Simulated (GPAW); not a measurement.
Two runs on CdTe (F-43m).

The database entry behind the starting cell differs from later determinations by our own check (an axis about 1.1 % short against later determinations), so it need not match the best structure at ambient conditions.

The structure is cubic, space group F-43m (No. 216). The conventional cell has a = 6.410 Å, b = 6.410 Å, c = 6.410 Å, α = 90.00°, β = 90.00°, γ = 90.00°. Nearest to Cd lie 4 Te at 2.78 Å. Nearest to Te lie 4 Cd at 2.78 Å. Farther neighbours and most contacts between anions are not listed.

```xyz
2
Lattice="0.0000 3.2050 3.2050 3.2050 0.0000 3.2050 3.2050 3.2050 0.0000" Properties=species:S:1:pos:R:3 pbc="T T T"
Cd    0.0000    0.0000    0.0000
Te    1.6025    1.6025    1.6025
```

The cell and positions come from the Crystallography Open Database and are kept as given unless a step says otherwise. Spin-orbit coupling is left out unless a run names it.

The first (GPAW, G0W0 on LDA, PAW, 4×4×4 mesh, 361 bands, screening to 180 eV, Godby-Needs plasmon pole) moved the gap on the mesh from 0.61 eV to 1.54 eV.

**Question.** What gap does the second give (GPAW, G0W0 on LDA, extrapolated in the cutoff, PAW, 4×4×4 mesh, screening to 300 eV, Godby-Needs plasmon pole)?

1.57 eV, that is +0.03 eV from the first. 

These stock PAW sets were not made for GW; the filled d or f shell of Te lies in the frozen core, which bears on start and correction.

In the G0W0, extrapolated in the cutoff run levels were corrected at 1 k point alone, so a gap called «on the mesh» is the least over those, and an edge elsewhere would be missed.

Wall times in the study that this comes from, which may hold more runs than are used here (GPAW, LDA, CdTe, 2 atoms, cutoff 450 eV), all on 8 MPI ranks of Arm Neoverse V2, shared host:

| run | k-mesh | bands | screening cutoff | frequencies | wall time |
| --- | --- | --- | --- | --- | --- |
| SCF | 6×6×6 | – | – | – | 3 s |
| states at fixed density | 4×4×4 | 786 | – | – | 6.2 s |
| G0W0 | 4×4×4 | 361 | 180 eV | plasmon pole | 1.8 min |
| G0W0 | 4×4×4 | – | 300 eV | plasmon pole | 28 min |

Each time is that of one step. Some steps read the files of earlier runs, which need not all be listed here.

[Paths, hosts, dates, memory and timing lines, banners, echoed tables and standing remarks are left out of the program output.]

[Logs are printed without paths, hosts, clocks, repeated set-up lines and the standing remarks that a program may print on its own settings, such as how far it seeks lower states.]

[Runs of the session that timed out or met a known fault of the program may be left out.]

[Hosts, paths, dates, database ids (printed as entryN), source tags and the programs' standing remarks are cut or masked in the printed files.]
